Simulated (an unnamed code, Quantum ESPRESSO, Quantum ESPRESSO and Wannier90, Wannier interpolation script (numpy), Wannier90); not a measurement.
## TaP: spin Hall conductivity from Wannier functions

How well does TaP turn a charge current into a spin current?

Program: Quantum ESPRESSO and Wannier90. Level of theory: PBE, plane waves, spinors with spin–orbit coupling; Wannier interpolation. Results are calculated unless marked as measured.

This is a report of a sequence of runs, with most program output left out.

### Step 1. Starting point

Symmetry: P-6m2, No. 187, hexagonal system. The conventional cell has a = 3.320 Å, b = 3.320 Å, c = 3.312 Å, α = 90.00°, β = 90.00°, γ = 120.00°. Nearest to Ta lie 6 P at 2.53 Å. Nearest to P lie 6 Ta at 2.53 Å. Farther neighbours are not listed.

The cell is taken from the Materials Project. The cell comes from a database of computed structures and need not be a phase that has been made.

### Step 2. Self-consistent run

A spin Hall current needs spin–orbit coupling here, so the states are spinors from the start. The run fixes the density and the energy scale for the windows of the Wannier step.

The input, scf.in:

```
&control
  calculation = 'scf', prefix = 'w', outdir = './tmp', pseudo_dir = './pseudo'
/
&system
  ibrav = 0, nat = 2, ntyp = 2
  ecutwfc = 49
  occupations = 'smearing', smearing = 'mp', degauss = 0.009996
  nbnd = 37
  noncolin = .true., lspinorb = .true.
/
&electrons
  conv_thr = 1e-09, mixing_beta = 0.2, mixing_mode = 'plain', electron_maxstep = 100
/
CELL_PARAMETERS angstrom
 3.32030220 0.00000000 0.00000000
 -1.66015110 2.87546605 0.00000000
 0.00000000 0.00000000 3.31201095
ATOMIC_SPECIES
 Ta 1.0 Ta.upf
 P 1.0 P.upf
ATOMIC_POSITIONS crystal
 Ta 0.66666667 0.33333333 0.00000000
 P 0.00000000 0.00000000 0.50000000
K_POINTS automatic
 7 7 6 0 0 0
```

Command:

```sh
OMP_NUM_THREADS=1 mpirun -n 2 pw.x -nk 2 -in scf.in > scf.out
```

The job ended after 31 s (2 MPI ranks of Arm Neoverse V1, shared host).

Read from the output:

| Property | Result |
| --- | --- |
| Fermi energy | 15.75 eV |

The run, held to time reversal, converged; its Fermi energy lies at 15.75 eV on this program's zero.

### Step 3. Reference path

A path that lies mostly off the mesh serves as the test of the interpolation.

The input, bands.in:

```
&control
  calculation = 'bands', prefix = 'w', outdir = './tmp', pseudo_dir = './pseudo', verbosity = 'low'
/
&system
  ibrav = 0, nat = 2, ntyp = 2
  ecutwfc = 49
  occupations = 'smearing', smearing = 'mp', degauss = 0.009996
  nbnd = 37
  noncolin = .true., lspinorb = .true.
/
&electrons
  conv_thr = 1e-09, mixing_beta = 0.2, mixing_mode = 'plain', electron_maxstep = 100, diago_full_acc = .true.
/
CELL_PARAMETERS angstrom
 3.32030220 0.00000000 0.00000000
 -1.66015110 2.87546605 0.00000000
 0.00000000 0.00000000 3.31201095
ATOMIC_SPECIES
 Ta 1.0 Ta.upf
 P 1.0 P.upf
ATOMIC_POSITIONS crystal
 Ta 0.66666667 0.33333333 0.00000000
 P 0.00000000 0.00000000 0.50000000
K_POINTS crystal_b
6
 0.00000000 0.00000000 0.00000000 10
 0.50000000 0.00000000 0.00000000 10
 0.33333333 0.33333333 0.00000000 10
 0.00000000 0.00000000 0.00000000 10
 0.00000000 0.00000000 0.50000000 10
 0.50000000 0.00000000 0.50000000 10
```

Command:

```sh
OMP_NUM_THREADS=1 mpirun -n 2 pw.x -nk 2 -in bands.in > bands.out
```

Run time: 41 s. Hardware: 2 MPI ranks; 83 s of CPU time.

### Step 4. States on the Wannier mesh

This interface needs every point of a uniform mesh, without symmetry, and many empty states for the outer window.

The input, nscf.in:

```
&control
  calculation = 'nscf', prefix = 'w', outdir = './tmp', pseudo_dir = './pseudo', verbosity = 'low'
/
&system
  ibrav = 0, nat = 2, ntyp = 2
  ecutwfc = 49
  occupations = 'smearing', smearing = 'mp', degauss = 0.009996
  nbnd = 62
  noncolin = .true., lspinorb = .true.
  nosym = .true., noinv = .true.
/
&electrons
  conv_thr = 1e-09, mixing_beta = 0.2, mixing_mode = 'plain', electron_maxstep = 100, diago_full_acc = .true.
/
CELL_PARAMETERS angstrom
 3.32030220 0.00000000 0.00000000
 -1.66015110 2.87546605 0.00000000
 0.00000000 0.00000000 3.31201095
ATOMIC_SPECIES
 Ta 1.0 Ta.upf
 P 1.0 P.upf
ATOMIC_POSITIONS crystal
 Ta 0.66666667 0.33333333 0.00000000
 P 0.00000000 0.00000000 0.50000000
K_POINTS crystal
100
 0.0000000000 0.0000000000 0.0000000000 0.01000000
 0.0000000000 0.0000000000 0.2500000000 0.01000000
 0.0000000000 0.0000000000 0.5000000000 0.01000000
 ... (the rest of the uniform mesh)
```

Command:

```sh
OMP_NUM_THREADS=1 mpirun -n 2 pw.x -nk 2 -in nscf.in > nscf.out
```

Run time: 2 min. Hardware: 2 MPI ranks.

### Step 5. The interface to Wannier90

Overlaps between neighbouring points give spreads and the position operator; the spin matrices serve the spin current.

The input, pw2wan.in:

```
&inputpp
  outdir = './tmp', prefix = 'w', seedname = 'w'
  write_mmn = .true., write_amn = .true., write_spn = .true., spn_formatted = .true.
/
```

Command:

```sh
OMP_NUM_THREADS=1 mpirun -n 2 pw2wannier90.x -in pw2wan.in > pw2wannier90.out
```

The job ended after 29 s (2 MPI ranks).

### Step 6. Wannier90

The subspace is chosen for smoothness across the zone with the frozen states kept; with no localisation steps the functions are the projections of the trial orbitals on that subspace.

The input, w.win:

```
num_wann = 26
num_bands = 54
exclude_bands = 1-8
dis_win_max = 47.9
dis_froz_max = 18.75
dis_num_iter = 40
dis_conv_tol = 1e-7
dis_mix_ratio = 0.8
num_iter = 0
conv_tol = 1e-6
conv_window = 4
num_print_cycles = 50
guiding_centres = true
spinors = true
spn_formatted = true
write_u_matrices = true
begin projections
f=0.666667,0.333333,0.000000:s;p;d
f=0.000000,0.000000,0.500000:s;p
end projections
begin unit_cell_cart
ang
 3.32030220 0.00000000 0.00000000
 -1.66015110 2.87546605 0.00000000
 0.00000000 0.00000000 3.31201095
end unit_cell_cart
begin atoms_frac
Ta 0.66666667 0.33333333 0.00000000
P 0.00000000 0.00000000 0.50000000
end atoms_frac
mp_grid = 5 5 4
begin kpoints
 0.0000000000 0.0000000000 0.0000000000
 0.0000000000 0.0000000000 0.2500000000
 0.0000000000 0.0000000000 0.5000000000
 ... (the rest of the uniform mesh)
end kpoints
```

Command:

```sh
OMP_NUM_THREADS=1 mpirun -n 2 wannier90.x w > wannier90.out
```

Wannier90's subspace iteration was stopped at its cap, which is common practice; the check of the interpolation is the first test of the model.

Numbers from this step:

```
gauge-invariant spread : 25.71 Å²
diagonal spread        : 0.04732 Å²
off-diagonal spread    : 19.58 Å²
total spread           : 45.33 Å²
```

### Step 7. Check of the interpolation

Before any sum the model is held against the path.

The input, w.win:

```
(the same file with)
geninterp = true
```

Command:

```sh
OMP_NUM_THREADS=1 postw90.x w > geninterp.out
```

Wannier model against the run's bands. Electronic bands along the path, in eV, zero at the Fermi level; # counts the bands kept:

| point | #5 | #6 | #7 | #8 | #9 | #10 | #11 | #12 |
| --- | --- | --- | --- | --- | --- | --- | --- | --- |
| Γ | -2.30 | -2.30 | -0.73 | -0.73 | 2.00 | 2.00 | 2.28 | 2.28 |
| halfway | -2.27 | -2.27 | -1.65 | -1.65 | 1.65 | 1.65 | 2.22 | 2.22 |
| M | -2.71 | -2.71 | -0.97 | -0.97 | 1.24 | 1.24 | 3.67 | 3.67 |
| halfway | -3.10 | -3.04 | -0.28 | -0.17 | 0.39 | 0.52 | 2.50 | 2.53 |
| K | -3.05 | -2.95 | -0.23 | -0.02 | 0.99 | 1.41 | 1.82 | 1.84 |
| halfway | -2.47 | -2.43 | -1.46 | -1.41 | 1.20 | 1.31 | 2.01 | 2.23 |
| Γ | -2.30 | -2.30 | -0.73 | -0.73 | 2.00 | 2.00 | 2.28 | 2.28 |
| halfway | -1.90 | -1.90 | 0.09 | 0.14 | 0.14 | 0.45 | 0.67 | 0.67 |
| A | -1.60 | -1.60 | -0.53 | -0.53 | -0.14 | -0.14 | 2.86 | 2.86 |
| halfway | -2.76 | -2.76 | -1.40 | -1.40 | 1.02 | 1.03 | 3.40 | 3.40 |
| L | -3.53 | -3.53 | -0.66 | -0.66 | 3.51 | 3.51 | 3.85 | 3.85 |

The same for DFT:

| point | #5 | #6 | #7 | #8 | #9 | #10 | #11 | #12 |
| --- | --- | --- | --- | --- | --- | --- | --- | --- |
| Γ | -2.30 | -2.30 | -0.73 | -0.73 | 2.00 | 2.00 | 2.28 | 2.28 |
| M | -2.68 | -2.68 | -0.94 | -0.94 | 1.23 | 1.23 | 3.53 | 3.53 |
| K | -3.04 | -2.94 | -0.26 | -0.04 | 0.98 | 1.37 | 1.85 | 1.86 |
| Γ | -2.30 | -2.30 | -0.73 | -0.73 | 2.00 | 2.00 | 2.28 | 2.28 |
| A | -1.60 | -1.60 | -0.53 | -0.53 | -0.14 | -0.14 | 2.86 | 2.86 |
| L | -3.51 | -3.51 | -0.74 | -0.74 | 3.40 | 3.40 | 3.79 | 3.79 |

Read from the output:

| Property | Result |
| --- | --- |
| miss along the path near the Fermi energy, r.m.s. | 0.0194 eV |
| miss along the path near the Fermi energy, largest | 0.0843 eV |

### Step 8. Interpolation on dense meshes

The spin Berry curvature peaks sharply where spin–orbit coupling splits states near the Fermi energy, so the sum is repeated on finer meshes, and a temperature smooths the occupation step.

A script takes Wannier90's subspace and gauge as they are, with no iterations of its own, and reads the exact spin matrices. Pairs of states closer than 0.02 eV are damped in the spin and orbital sums (the key broadening serves the optics alone). Meshes are rounded to multiples of the Wannier mesh, and the results are averaged over the point group, which imposes its zeros and equalities. 

The input, berry.in:

```
seed = w
model = wannier90
reduce_mesh = true
fermi_energy = 15.75133
temperature = 100
threads = 2
electrons = 10
meshes = 30 30 24  60 60 48  90 90 72
outer_window = 2.0 47.9
frozen_window = 2.0 18.75
broadening = 0.2
plane = -0.5 -0.5 -0.0  1 0 0  0 1 0
plane_points = 61
node_window = 0.2
node_mesh = 14
```

Command:

```sh
python berry.py berry.in
```

The job ended after 56 s (2 threads; peak memory 0.28 GiB; 1.8 min of CPU time).

Counting electrons on the dense mesh moves the Fermi energy by -116 meV from the typed one; the mesh and smearing of the self-consistent run and the miss of the model all enter. All sums of the script use the moved value.

The model follows the run's bands within 1.5 eV of the Fermi energy to 19 meV r.m.s. and 84 meV at worst, inside the 50 and 400 meV that were set as limits.

On the meshes from coarse to fine the spin Hall component z:xy at 100 K reads -152, -160 and -177 (hbar/e) S/cm. The last step changes it by about 9 %.

T = 100 K, mesh [90, 90, 72]. Table of spin Hall conductivity by shift of the Fermi energy, zero at the neutral filling; values in (hbar/e) S/cm:

| shift of the Fermi energy (eV) | z:xy | x:yz | y:zx |
| --- | --- | --- | --- |
| -1.50 | -248 | -512 | -923 |
| -1.35 | -127 | -367 | -337 |
| -1.20 | -104 | -476 | -198 |
| -1.05 | -112 | -592 | -146 |
| -0.95 | -120 | -602 | -174 |
| -0.80 | -88.6 | -598 | -218 |
| -0.65 | -23.1 | -522 | -208 |
| -0.50 | -42.8 | -408 | -283 |
| -0.35 | -350 | -320 | -340 |
| -0.20 | -477 | -268 | -374 |
| -0.05 | -323 | -281 | -302 |
| 0.00 | -177 | -322 | -322 |
| 0.05 | -86.9 | -362 | -370 |
| 0.20 | 48.5 | -381 | -331 |
| 0.35 | 94.7 | -492 | -368 |
| 0.50 | 26.3 | 1.8 | -253 |
| 0.65 | 7.6 | 90.6 | -63.1 |
| 0.80 | 53.3 | 163 | 36.2 |
| 0.95 | 104 | 252 | 107 |
| 1.05 | 126 | 317 | 161 |
| 1.20 | 175 | 402 | 155 |
| 1.35 | 198 | 505 | 126 |
| 1.50 | 229 | 446 | 118 |

The orbital current is built from atom-centred L of all projected shells; its size, and at times its sign, hang on that choice and on the model.

T = 100 K, mesh [90, 90, 72]. Table of orbital Hall conductivity by shift of the Fermi energy, zero at the neutral filling; values in (hbar/e) S/cm:

| shift of the Fermi energy (eV) | z:xy | x:yz | y:zx |
| --- | --- | --- | --- |
| -1.50 | 398 | 1682 | 2000 |
| -1.40 | 437 | 1742 | 2095 |
| -1.30 | 529 | 1722 | 2084 |
| -1.20 | 693 | 1725 | 2082 |
| -1.10 | 869 | 1741 | 2081 |
| -1.00 | 1060 | 1774 | 2089 |
| -0.90 | 1240 | 1809 | 2097 |
| -0.80 | 1415 | 1840 | 2114 |
| -0.65 | 1673 | 1859 | 2203 |
| -0.55 | 1834 | 1892 | 2277 |
| -0.45 | 2059 | 1933 | 2304 |
| -0.35 | 2199 | 1948 | 2304 |
| -0.25 | 2275 | 1957 | 2275 |
| -0.15 | 2290 | 1961 | 2227 |
| -0.05 | 2443 | 1979 | 2196 |
| 0.00 | 2506 | 2013 | 2268 |
| 0.05 | 2503 | 2047 | 2324 |
| 0.15 | 2467 | 2100 | 2386 |
| 0.25 | 2427 | 2194 | 2439 |
| 0.35 | 2368 | 2391 | 2493 |
| 0.45 | 2291 | 2268 | 2544 |
| 0.55 | 2204 | 2330 | 2602 |
| 0.65 | 2104 | 2356 | 2678 |
| 0.80 | 2002 | 2431 | 2778 |
| 0.90 | 1925 | 2464 | 2832 |
| 1.00 | 1838 | 2478 | 2888 |
| 1.10 | 1754 | 2483 | 2921 |
| 1.20 | 1660 | 2484 | 2962 |
| 1.30 | 1544 | 2473 | 3024 |
| 1.40 | 1403 | 2458 | 3085 |
| 1.50 | 1264 | 2442 | 3164 |

Sign(Ω) log10(1 + |Ω|/Å²), Ω along z of the filled states over k along [1.0, 0.0, 0.0] and k along [0.0, 1.0, 0.0].

Values, 12 rows by 16 columns, each cell a mean:
```
 0.026 -0.132 -0.331 -0.478 -0.543 -0.496 -0.258 -0.072  0.082  0.273  0.380  0.202  0.289  0.353  0.332  0.161
 0.261  0.063 -0.066 -0.294 -0.499 -0.497 -0.290 -0.065  0.059  0.257  0.377  0.492  0.026  0.250  0.473  0.317
 0.469  0.351  0.162 -0.038 -0.305 -0.434 -0.368 -0.141  0.101  0.284  0.490  0.272  0.197  0.177  0.161  0.209
 0.524  0.567  0.444  0.306  0.055 -0.241 -0.326 -0.168  0.167  0.368  0.501  0.596  0.317  0.377  0.537  0.133
 0.379  0.393  0.419  0.411  0.331  0.135 -0.123 -0.125  0.155  0.344  0.425  0.436  0.404  0.363  0.342  0.361
 0.104  0.086  0.125  0.191  0.206  0.174  0.083 -0.014  0.071  0.171  0.208  0.204  0.141  0.087  0.099  0.114
-0.114 -0.099 -0.087 -0.141 -0.204 -0.208 -0.171 -0.071  0.014 -0.083 -0.174 -0.206 -0.191 -0.125 -0.086 -0.104
-0.361 -0.342 -0.363 -0.404 -0.436 -0.425 -0.344 -0.155  0.125  0.123 -0.135 -0.331 -0.411 -0.419 -0.393 -0.379
-0.133 -0.537 -0.377 -0.317 -0.596 -0.501 -0.368 -0.167  0.168  0.326  0.241 -0.055 -0.306 -0.444 -0.567 -0.524
-0.209 -0.161 -0.177 -0.197 -0.272 -0.490 -0.284 -0.101  0.141  0.368  0.434  0.305  0.038 -0.162 -0.351 -0.469
-0.317 -0.473 -0.250 -0.026 -0.492 -0.377 -0.257 -0.059  0.065  0.290  0.497  0.499  0.294  0.066 -0.063 -0.261
-0.161 -0.332 -0.353 -0.289 -0.202 -0.380 -0.273 -0.082  0.072  0.258  0.496  0.543  0.478  0.331  0.132 -0.026
```
Columns: k along [1.0, 0.0, 0.0] from -0.5 to 0.5; rows upwards: k along [0.0, 1.0, 0.0] from -0.5 to 0.5.

Touching points found near the Fermi energy:

| k1 | k2 | k3 | lower band of the model | E - EF (eV) | Chern number (0: line or unresolved) |
| --- | --- | --- | --- | --- | --- |
| 6.00e-4 | -9.00e-4 | 0.4995 | 11 | -0.019 | 0 |
| 1.00e-4 | -1.00e-4 | -0.3207 | 10 | -0.01 | 0 |
| -2.00e-4 | 2.00e-4 | 0.3276 | 10 | -0.028 | 0 |

### Step 9. Spin Hall conductivity by postw90

postw90 gives one component by its own formula, as a check of size and sign.

The input, w.win:

```
(the same file with)
berry = true
berry_task = shc
shc_method = qiao
berry_kmesh = 20 20 16
shc_alpha = 1
shc_beta = 2
shc_gamma = 3
kubo_adpt_smr = false
kubo_smr_fixed_en_width = 0.1
fermi_energy_min = 14.7513
fermi_energy_max = 16.7513
fermi_energy_step = 0.1
```

Command:

```sh
OMP_NUM_THREADS=1 mpirun -n 2 postw90.x w > shc.out
```

T = 0 K, mesh [20, 20, 16]. Table of spin Hall conductivity, z:xy by shift of the Fermi energy, zero at the Fermi energy typed for the model:

| shift of the Fermi energy (eV) | spin Hall conductivity, z:xy ((hbar/e) S/cm) |
| --- | --- |
| -1.000 | 101 |
| -0.900 | -15.5 |
| -0.800 | 19.8 |
| -0.700 | 55.5 |
| -0.600 | -33.2 |
| -0.500 | -165 |
| -0.400 | -183 |
| -0.300 | -264 |
| -0.200 | -299 |
| -0.100 | -132 |
| 0.000 | -26.1 |
| 0.100 | -142 |
| 0.200 | -39 |
| 0.300 | 27 |
| 0.400 | -68.4 |
| 0.500 | -92.9 |
| 0.600 | -152 |
| 0.700 | -158 |
| 0.800 | -26.2 |
| 0.900 | -204 |
| 1.000 | 109 |

The scan is centred on the Fermi energy typed for the model. At zero temperature and on this coarse mesh it is a rough check: at zero shift it gives -26.1, and the dense sum at 100 K gave -177 for this component, at a Fermi energy moved by -116 meV. The two also damp close pairs of states differently (0.1 and 0.02 eV), which matters where spin–orbit splittings are that small.

### Step 10. Size in conductance quanta

The volume an atom is 15.81 Å³, and its cube root, d = 2.51 Å, serves as a length scale. One conductance quantum over that length gives (e²/h)/d = 3.874×10⁻⁵ S / 2.51×10⁻⁸ cm = 1543 S/cm. The computed -177 (ħ/e) × S/cm is -0.11 of that. For a sample with a resistivity of 50 μΩ cm (σ = 2×10⁴ S/cm, a value assumed for the example) the spin Hall angle, θ = (2e/ħ) σ_s/σ, would be 2 × -177/20000 = -1.8 %; authors who leave out the factor 2 quote half of that.

### Step 11. Outcome

```json
{
 "spin Hall conductivity z:xy (spin:current,field) at 100 K": "-177 (hbar/e) S/cm",
 "orbital Hall conductivity z:xy at 100 K, atom-centred L of all projected shells": "2506 (hbar/e) S/cm",
 "Wannier functions": "26, miss along the path 19 meV r.m.s. near the Fermi energy"
}
```

In words: The spin Hall conductivity z:xy is -177 (hbar/e) S/cm. Within ±1.0 eV this spin Hall component is largest in size, about -492, with the Fermi energy shifted by -0.15 eV, and it changes sign in that range; away from zero shift the mesh wasn't checked. The largest component of the tensor is another one, x:yz with -322 on the last mesh and -333 on the one before. The curvature on the map reaches about 6.9 Å². Only the intrinsic part is computed; wherever there are carriers, scattering adds side-jump and skew parts of either sign. The cell comes from a database of computed structures and need not be a phase that has been made.

[Logs and program files are shortened in this print: banners, set-up blocks, solver, clock and traceback lines can be left out without a mark of their own.]

[Logs are printed without paths, hosts, clocks, repeated set-up lines and the standing remarks that a program may print on its own settings, such as how far it seeks lower states.]

[Hosts, paths, dates, database ids (printed as entryN), source tags and the programs' standing remarks are cut or masked in the printed files.]

[Where a cell is said to come from a database of computed structures, the database is the Materials Project.]

[Lattice constants of own cells that a recipe calls measured were typed without a cited source.]

[This study's Quantum ESPRESSO runs used version 7.5.]
